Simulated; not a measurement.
# Charge state +2 of F_N in AlN (F-43m)

Aim: the structure, spin and electronic states of F_N in AlN (F-43m) with charge +2. The model is a cell of 54 host atoms with 1 N taken out and 1 F put in.

Program: an electronic-structure code. Level of theory: plane-wave PAW DFT, r2SCAN and PBEsol; relaxation and single points of a defect supercell at fixed charge in a uniform background. Results are calculated unless marked as measured.

Most raw output is cut from this account.

## Step 1: Starting point

The cell holds 54 atoms: 27 Al, 26 N and 1 F. Cell: a = 9.269 Å, b = 9.269 Å, c = 9.269 Å, α = 60.0°, β = 60.0°, γ = 60.0°. It derives from AlN (space group F-43m). Nearest the centre at fractional (0.417, 0.417, 0.417): F28 at 0.00 Å, Al29 at 1.89 Å, Al45 at 1.89 Å, Al33 at 1.89 Å, Al27 at 1.89 Å, N30 at 3.09 Å, N24 at 3.09 Å, N12 at 3.09 Å. The cell carries charge +2.

Coordinates:

```xyz
54
Lattice="0.0000 6.5542 6.5542 6.5542 0.0000 6.5542 6.5542 6.5542 0.0000" Properties=species:S:1:pos:R:3 pbc="T T T"
Al    0.0000    0.0000    0.0000
N     1.0924    1.0924    1.0924
Al    2.1847    2.1847    0.0000
N     3.2771    3.2771    1.0924
Al    4.3695    4.3695    0.0000
N     5.4618    5.4618    1.0924
Al    2.1847    0.0000    2.1847
N     3.2771    1.0924    3.2771
Al    4.3695    2.1847    2.1847
N     5.4618    3.2771    3.2771
Al    6.5542    4.3695    2.1847
N     7.6466    5.4618    3.2771
Al    4.3695    0.0000    4.3695
N     5.4618    1.0924    5.4618
Al    6.5542    2.1847    4.3695
N     7.6466    3.2771    5.4618
Al    8.7389    4.3695    4.3695
N     9.8313    5.4618    5.4618
Al    0.0000    2.1847    2.1847
N     1.0924    3.2771    3.2771
Al    2.1847    4.3695    2.1847
N     3.2771    5.4618    3.2771
Al    4.3695    6.5542    2.1847
N     5.4618    7.6466    3.2771
Al    2.1847    2.1847    4.3695
N     3.2771    3.2771    5.4618
Al    4.3695    4.3695    4.3695
F     5.4618    5.4618    5.4618
Al    6.5542    6.5542    4.3695
N     7.6466    7.6466    5.4618
Al    4.3695    2.1847    6.5542
N     5.4618    3.2771    7.6466
Al    6.5542    4.3695    6.5542
N     7.6466    5.4618    7.6466
Al    8.7389    6.5542    6.5542
N     9.8313    7.6466    7.6466
Al    0.0000    4.3695    4.3695
N     1.0924    5.4618    5.4618
Al    2.1847    6.5542    4.3695
N     3.2771    7.6466    5.4618
Al    4.3695    8.7389    4.3695
N     5.4618    9.8313    5.4618
Al    2.1847    4.3695    6.5542
N     3.2771    5.4618    7.6466
Al    4.3695    6.5542    6.5542
N     5.4618    7.6466    7.6466
Al    6.5542    8.7389    6.5542
N     7.6466    9.8313    7.6466
Al    4.3695    4.3695    8.7389
N     5.4618    5.4618    9.8313
Al    6.5542    6.5542    8.7389
N     7.6466    7.6466    9.8313
Al    8.7389    8.7389    8.7389
N     9.8313    9.8313    9.8313
```

Screening for the image-charge correction: ε∞ = 4.64, ε0 = 8.51, computed on the host (DFPT, PBEsol, on the r2SCAN cell), and a cell off the functional's own equilibrium shifts the ionic part.

The cell's shortest repeat is 9.3 Å.

## Step 2: Relaxation, r2SCAN

Each atom starts 0.05 Å or so off its site in a random direction: a symmetric start keeps its symmetry, and would miss off-centre moves and Jahn–Teller distortions. Forces are taken at one point at (¼, ¼, ¼). The cell holds 2 electrons fewer than the neutral one, with a uniform background that keeps it neutral on the whole.

Contents of qp2.relax/input.yaml:

```yaml
crystal:
  lattice:
    - [0.0, 6.55418986, 6.55418986]
    - [6.55418986, 0.0, 6.55418986]
    - [6.55418986, 6.55418986, 0.0]
  atoms:
    - { symbol: Al, position: [0.0, 0.0, 0.0] }
    - { symbol: "N", position: [0.08333333, 0.08333333, 0.08333333] }
    - { symbol: Al, position: [0.0, 0.0, 0.33333333] }
    - { symbol: "N", position: [0.08333333, 0.08333333, 0.41666667] }
    - { symbol: Al, position: [0.0, 0.0, 0.66666667] }
    - { symbol: "N", position: [0.08333333, 0.08333333, 0.75] }
    - { symbol: Al, position: [0.0, 0.33333333, 0.0] }
    - { symbol: "N", position: [0.08333333, 0.41666667, 0.08333333] }
    - { symbol: Al, position: [0.0, 0.33333333, 0.33333333] }
    - { symbol: "N", position: [0.08333333, 0.41666667, 0.41666667] }
    - { symbol: Al, position: [0.0, 0.33333333, 0.66666667] }
    - { symbol: "N", position: [0.08333333, 0.41666667, 0.75] }
    - { symbol: Al, position: [0.0, 0.66666667, 0.0] }
    - { symbol: "N", position: [0.08333333, 0.75, 0.08333333] }
    - { symbol: Al, position: [0.0, 0.66666667, 0.33333333] }
    - { symbol: "N", position: [0.08333333, 0.75, 0.41666667] }
    - { symbol: Al, position: [0.0, 0.66666667, 0.66666667] }
    - { symbol: "N", position: [0.08333333, 0.75, 0.75] }
    - { symbol: Al, position: [0.33333333, 0.0, 0.0] }
    - { symbol: "N", position: [0.41666667, 0.08333333, 0.08333333] }
    - { symbol: Al, position: [0.33333333, 0.0, 0.33333333] }
    - { symbol: "N", position: [0.41666667, 0.08333333, 0.41666667] }
    - { symbol: Al, position: [0.33333333, 0.0, 0.66666667] }
    - { symbol: "N", position: [0.41666667, 0.08333333, 0.75] }
    - { symbol: Al, position: [0.33333333, 0.33333333, 0.0] }
    - { symbol: "N", position: [0.41666667, 0.41666667, 0.08333333] }
    - { symbol: Al, position: [0.33333333, 0.33333333, 0.33333333] }
    - { symbol: F, position: [0.41666667, 0.41666667, 0.41666667] }
    - { symbol: Al, position: [0.33333333, 0.33333333, 0.66666667] }
    - { symbol: "N", position: [0.41666667, 0.41666667, 0.75] }
    - { symbol: Al, position: [0.33333333, 0.66666667, 0.0] }
    - { symbol: "N", position: [0.41666667, 0.75, 0.08333333] }
    - { symbol: Al, position: [0.33333333, 0.66666667, 0.33333333] }
    - { symbol: "N", position: [0.41666667, 0.75, 0.41666667] }
    - { symbol: Al, position: [0.33333333, 0.66666667, 0.66666667] }
    - { symbol: "N", position: [0.41666667, 0.75, 0.75] }
    - { symbol: Al, position: [0.66666667, 0.0, 0.0] }
    - { symbol: "N", position: [0.75, 0.08333333, 0.08333333] }
    - { symbol: Al, position: [0.66666667, 0.0, 0.33333333] }
    - { symbol: "N", position: [0.75, 0.08333333, 0.41666667] }
    - { symbol: Al, position: [0.66666667, 0.0, 0.66666667] }
    - { symbol: "N", position: [0.75, 0.08333333, 0.75] }
    - { symbol: Al, position: [0.66666667, 0.33333333, 0.0] }
    - { symbol: "N", position: [0.75, 0.41666667, 0.08333333] }
    - { symbol: Al, position: [0.66666667, 0.33333333, 0.33333333] }
    - { symbol: "N", position: [0.75, 0.41666667, 0.41666667] }
    - { symbol: Al, position: [0.66666667, 0.33333333, 0.66666667] }
    - { symbol: "N", position: [0.75, 0.41666667, 0.75] }
    - { symbol: Al, position: [0.66666667, 0.66666667, 0.0] }
    - { symbol: "N", position: [0.75, 0.75, 0.08333333] }
    - { symbol: Al, position: [0.66666667, 0.66666667, 0.33333333] }
    - { symbol: "N", position: [0.75, 0.75, 0.41666667] }
    - { symbol: Al, position: [0.66666667, 0.66666667, 0.66666667] }
    - { symbol: "N", position: [0.75, 0.75, 0.75] }
  host:
    repeats: [3, 3, 3]
    atoms:
      - { symbol: Al, position: [0.0, 0.0, 0.0] }
      - { symbol: "N", position: [0.25, 0.25, 0.25] }
total_charge: 2
basis:
  ecutwfc: 500
  xc_grid: 2
hamiltonian:
  xc: r2scan
  pseudopotentials: { kind: paw, paw: { folder: soft_1 } }
kpoints:
  mp_grid: { grid: [1, 1, 1], shift: [0.25, 0.25, 0.25] }
scf:
  occupations: { method: fixed }
  max_iter: 80
output:
  forces: true
  charged_corrections:
    epsilon: 4.64
    static_epsilon: 8.51
    defect_position: [0.416667, 0.416667, 0.416667]
relax:
  f_tol: 0.02
  max_steps: 80
  random_displacement: { amplitude: 0.05, seed: 3291 }
checkpoint:
  write: "../qp2.relax.run"
  compress: false
  write_wavefunctions: true
  write_every: 100000
```

The run is started by

```sh
> dft run input.yaml --threads 4 --pin off --max-ram 7536MiB --backend cpu --events-out ev --progress --plain --runs-dir out
```

The job ended after 38 s (4 threads of Arm Neoverse V2, shared host; peak memory 1.2 GiB).

Step by step:

| step | energy less that of the first step (eV) | largest force component (eV/Å) |
| --- | --- | --- |
| 1 | 0.0000 | 3.7895 |
| 2 | -2.8765 | 1.8943 |
| 3 | -3.8654 | 0.1464 |
| 4 | -3.8699 | 0.0219 |
| 5 | -3.8701 | 0.0125 |

The atoms that moved most (Å, from the sites as typed, ahead of the random displacement, the mean shift of all atoms taken out):

| atom | dx | dy | dz | length |
| --- | --- | --- | --- | --- |
| Al27 | -0.133 | -0.134 | -0.134 | 0.231 |
| Al33 | 0.131 | -0.132 | 0.131 | 0.228 |
| Al45 | -0.130 | 0.129 | 0.128 | 0.224 |
| Al29 | 0.127 | 0.127 | -0.129 | 0.221 |
| Al39 | -0.021 | -0.003 | 0.000 | 0.021 |
| Al11 | -0.002 | 0.000 | -0.021 | 0.021 |
| Al31 | 0.000 | -0.021 | -0.003 | 0.021 |
| Al15 | -0.003 | -0.021 | 0.000 | 0.021 |

The largest force component ends at 0.0125 eV/Å, within the tolerance of 0.02 eV/Å. The energy fell by 3.87 eV, counted from the randomly displaced start.

Neighbours of F28 at the end:

| atom | distance (Å) |
| --- | --- |
| Al29 | 2.108 |
| Al45 | 2.115 |
| Al27 | 2.124 |
| Al33 | 2.125 |
| N24 | 3.075 |
| N22 | 3.077 |
| N40 | 3.078 |
| N12 | 3.078 |
| N30 | 3.080 |
| N10 | 3.081 |
| N46 | 3.083 |
| N26 | 3.083 |
| N44 | 3.084 |
| N16 | 3.085 |
| N34 | 3.087 |
| N32 | 3.088 |

## Step 3: Levels and charges at this geometry

Defect states can disperse in a cell of this size, so the energy is taken again at a 2×2×2 shifted mesh, on the relaxed structure. This run also reports how far each state near the gap is spread.

The sampling is now a 2×2×2 shifted mesh.

Contents of qp2.point/input.yaml:

```yaml
crystal:
  checkpoint: "../qp2.relax.run"
  host: checkpoint
total_charge: 2
basis:
  ecutwfc: 500
  xc_grid: 2
hamiltonian:
  xc: r2scan
  pseudopotentials: { kind: paw, paw: { folder: soft_1 } }
kpoints:
  mp_grid: { grid: [2, 2, 2], shift: [0.5, 0.5, 0.5] }
scf:
  occupations: { method: fermi_dirac, width: 0.01 }
  max_iter: 80
output:
  forces: true
  eigenvalues: true
  charged_corrections:
    epsilon: 4.64
    static_epsilon: 8.51
    defect_position: [0.416667, 0.416667, 0.416667]
  eigenstates: { localisation: true }
  populations: true
  band_densities: [{ bands: [v1, v1] }, { bands: [c1, c1] }]
  write_density: true
  write_potential: true
  volumetric_format: npy
checkpoint:
  read: "../qp2.relax.run"
  write: "../qp2.point.run"
  compress: false
  write_wavefunctions: false
  write_every: 100000
```

Run time: 38 s. Hardware: 4 threads; peak memory 2.5 GiB.

Under r2SCAN at a 2×2×2 shifted mesh the largest force component on this structure is 0.06 eV/Å.

From eigenstates.tsv, first k-point; energies on the run's zero. The participation number counts the atoms that a state is spread over, of 54; bands count from 0.

| spin | band | energy (eV) | occupation | participation | largest share on | share |
| --- | --- | --- | --- | --- | --- | --- |
| both | 102 | 6.356 | 2.00 | 25.5 | N50 | 0.07 |
| both | 103 | 6.356 | 2.00 | 26.0 | N48 | 0.07 |
| both | 104 | 6.446 | 2.00 | 27.7 | N52 | 0.06 |
| both | 105 | 6.446 | 2.00 | 27.7 | N48 | 0.06 |
| both | 106 | 6.695 | 2.00 | 23.7 | N42 | 0.07 |
| both | 107 | 6.696 | 2.00 | 23.7 | N8 | 0.07 |
| both | 108 | 11.005 | 0.00 | 19.6 | F28 | 0.15 |
| both | 109 | 11.709 | 0.00 | 45.2 | Al27 | 0.04 |
| both | 110 | 11.827 | 0.00 | 46.3 | Al3 | 0.04 |
| both | 111 | 11.830 | 0.00 | 46.4 | Al7 | 0.04 |
| both | 112 | 12.319 | 0.00 | 45.1 | Al33 | 0.04 |

Under r2SCAN at the first k-point of a 2×2×2 shifted mesh, the highest filled state is spread over 24 of 54 atoms, and the lowest empty one, 4.31 eV above it, is spread over 20 of 54 atoms.

Löwdin populations of the atoms near the centre, and their excess over far atoms of the same element, which can also hold differences between inequivalent host sites (the log counts sites from 0):

| atom | distance from the centre (Å) | electrons | excess |
| --- | --- | --- | --- |
| F28 | 0.01 | 7.415 | - |
| Al45 | 2.11 | 1.799 | -0.070 |
| Al29 | 2.12 | 1.798 | -0.071 |
| Al33 | 2.12 | 1.799 | -0.070 |
| Al27 | 2.13 | 1.799 | -0.070 |
| N46 | 3.08 | 6.032 | 0.001 |
| N44 | 3.08 | 6.032 | 0.001 |
| N34 | 3.08 | 6.032 | 0.001 |

Smooth density of the highest filled band in the ac plane at fractional y = 0.417, through the centre, with atoms of N and F within 0.45 Å of it.

Ten steps, logarithmic in the rise over the least value, from '_' (0.00 × 1e-2 Å⁻³) to '@' (3.68 × 1e-2 Å⁻³), each cell a mean:
```
..::--++++++--......__..------..__..____::--::::__..
..__..::--::::......______......::--::..____..______
::::__________..----..________::==++++--..______..::
====::______..--==++==..______::++**##**--..____..--
++##++::____..--++####==--..__..==##@@%%**--..____::
==**##++::____::==##%%####==::__--**%%@@%%**==::__..
..==**##++::....--==**##%%**==....--**%%@@%%**==..__
__..==++++--::....::--++##**==::....--++%%%%**==::__
____..------::..__....::====--::__....::==++++==::__
::..____........________..::::..::::......::--::....
====::..______________________..--====--..______..--
****++::______________________..--++**++--..____..==
**%%##==..________..::________..--**%%%%++::____..--
==##%%++--..______..--::________..==**%%**==..____..
::++%%%%++--..______..--::______..::==##%%**--..____
..--**##**==::..______....________..--++##**==::....
....--====--::..__________________....--====--::....
::..__..::::........__________............::......::
++==::______..::----..________..::--::..______..--==
####++::____..--++++==....____..--====--..____..--++
%%@@%%++::____--++####==--::____::++**++--..____--++
##@@@@%%++--__..==##%%####==::__..--**##**==..__..==
==##@@@@%%++::..::==++##%%**==..__..--++##**--....::
::==##%%##**==......::++****==::____..--++++==::....
```
Columns run along a (9.3 Å), rows up along c (9.3 Å). Atoms in or near the plane, at fractional coordinates: N at (0.08, 0.08), N at (0.08, 0.42), N at (0.08, 0.75), N at (0.42, 0.08), F at (0.42, 0.42), N at (0.42, 0.75), N at (0.75, 0.08), N at (0.75, 0.42), N at (0.75, 0.75).

Smooth density of the lowest empty band in the ac plane at fractional y = 0.417, through the centre, with atoms of N and F within 0.45 Å of it.

Values in units of 1e-2 Å⁻³, 13 rows by 16 columns, each cell a mean:
```
0.3 0.1 0.1 0.1 0.3 0.5 0.6 0.4 0.1 0.2 0.3 0.2 0.1 0.4 0.7 0.6
0.5 0.1 0.2 0.2 0.1 0.3 0.6 0.4 0.2 0.1 0.1 0.1 0.1 0.2 0.4 0.6
0.9 0.8 0.3 0.2 0.2 0.3 1.2 0.7 0.1 0.1 0.1 0.2 0.2 0.1 0.1 0.2
0.3 1.1 0.7 0.1 0.2 0.3 1.2 0.9 0.2 0.1 0.1 0.2 0.3 0.1 0.1 0.1
0.4 0.3 0.1 0.5 1.2 1.2 0.6 0.3 0.2 0.4 0.3 0.1 0.1 0.1 0.1 0.3
0.3 0.2 0.2 0.7 1.5 1.7 1.3 0.7 0.3 0.2 0.3 0.2 0.1 0.1 0.1 0.2
0.3 0.5 0.2 0.6 0.8 0.4 1.6 0.6 0.7 0.3 0.2 0.5 0.3 0.3 0.3 0.2
1.1 1.5 0.8 0.5 1.2 0.7 7.0 4.4 0.7 1.2 0.4 1.3 1.4 0.8 0.5 0.5
0.4 0.3 0.4 0.2 1.1 1.6 0.9 0.8 0.7 2.0 1.1 0.3 0.4 0.3 0.4 0.5
0.3 0.1 0.2 0.2 0.3 0.9 1.2 0.9 1.0 1.5 1.0 0.2 0.2 0.2 0.2 0.3
0.2 0.1 0.1 0.2 0.2 0.2 0.4 0.3 0.4 0.4 0.2 0.3 0.2 0.2 0.2 0.1
0.2 0.5 0.2 0.1 0.1 0.3 1.4 0.9 0.2 0.1 0.2 1.2 0.9 0.2 0.1 0.1
0.2 0.3 0.2 0.2 0.2 0.4 1.1 0.7 0.2 0.3 0.3 0.3 0.8 0.7 0.3 0.3
```
Columns run along a (9.3 Å), rows up along c (9.3 Å). Atoms in or near the plane, at fractional coordinates: N at (0.08, 0.08), N at (0.08, 0.42), N at (0.08, 0.75), N at (0.42, 0.08), F at (0.42, 0.42), N at (0.42, 0.75), N at (0.75, 0.08), N at (0.75, 0.42), N at (0.75, 0.75).

[end of part 1 of 2]

[Logs are printed without paths, hosts, clocks, repeated set-up lines and the standing remarks that a program may print on its own settings, such as how far it seeks lower states.]

[Hosts, paths, dates, database ids (printed as entryN), source tags and the programs' standing remarks are cut or masked in the printed files.]

[A defect's name tells the site on which it was built; relaxed atoms can leave that site.]

[For some hosts the program warned that the k-mesh of the response run may be too coarse for force constants and the static dielectric constant; such warnings are not shown here.]
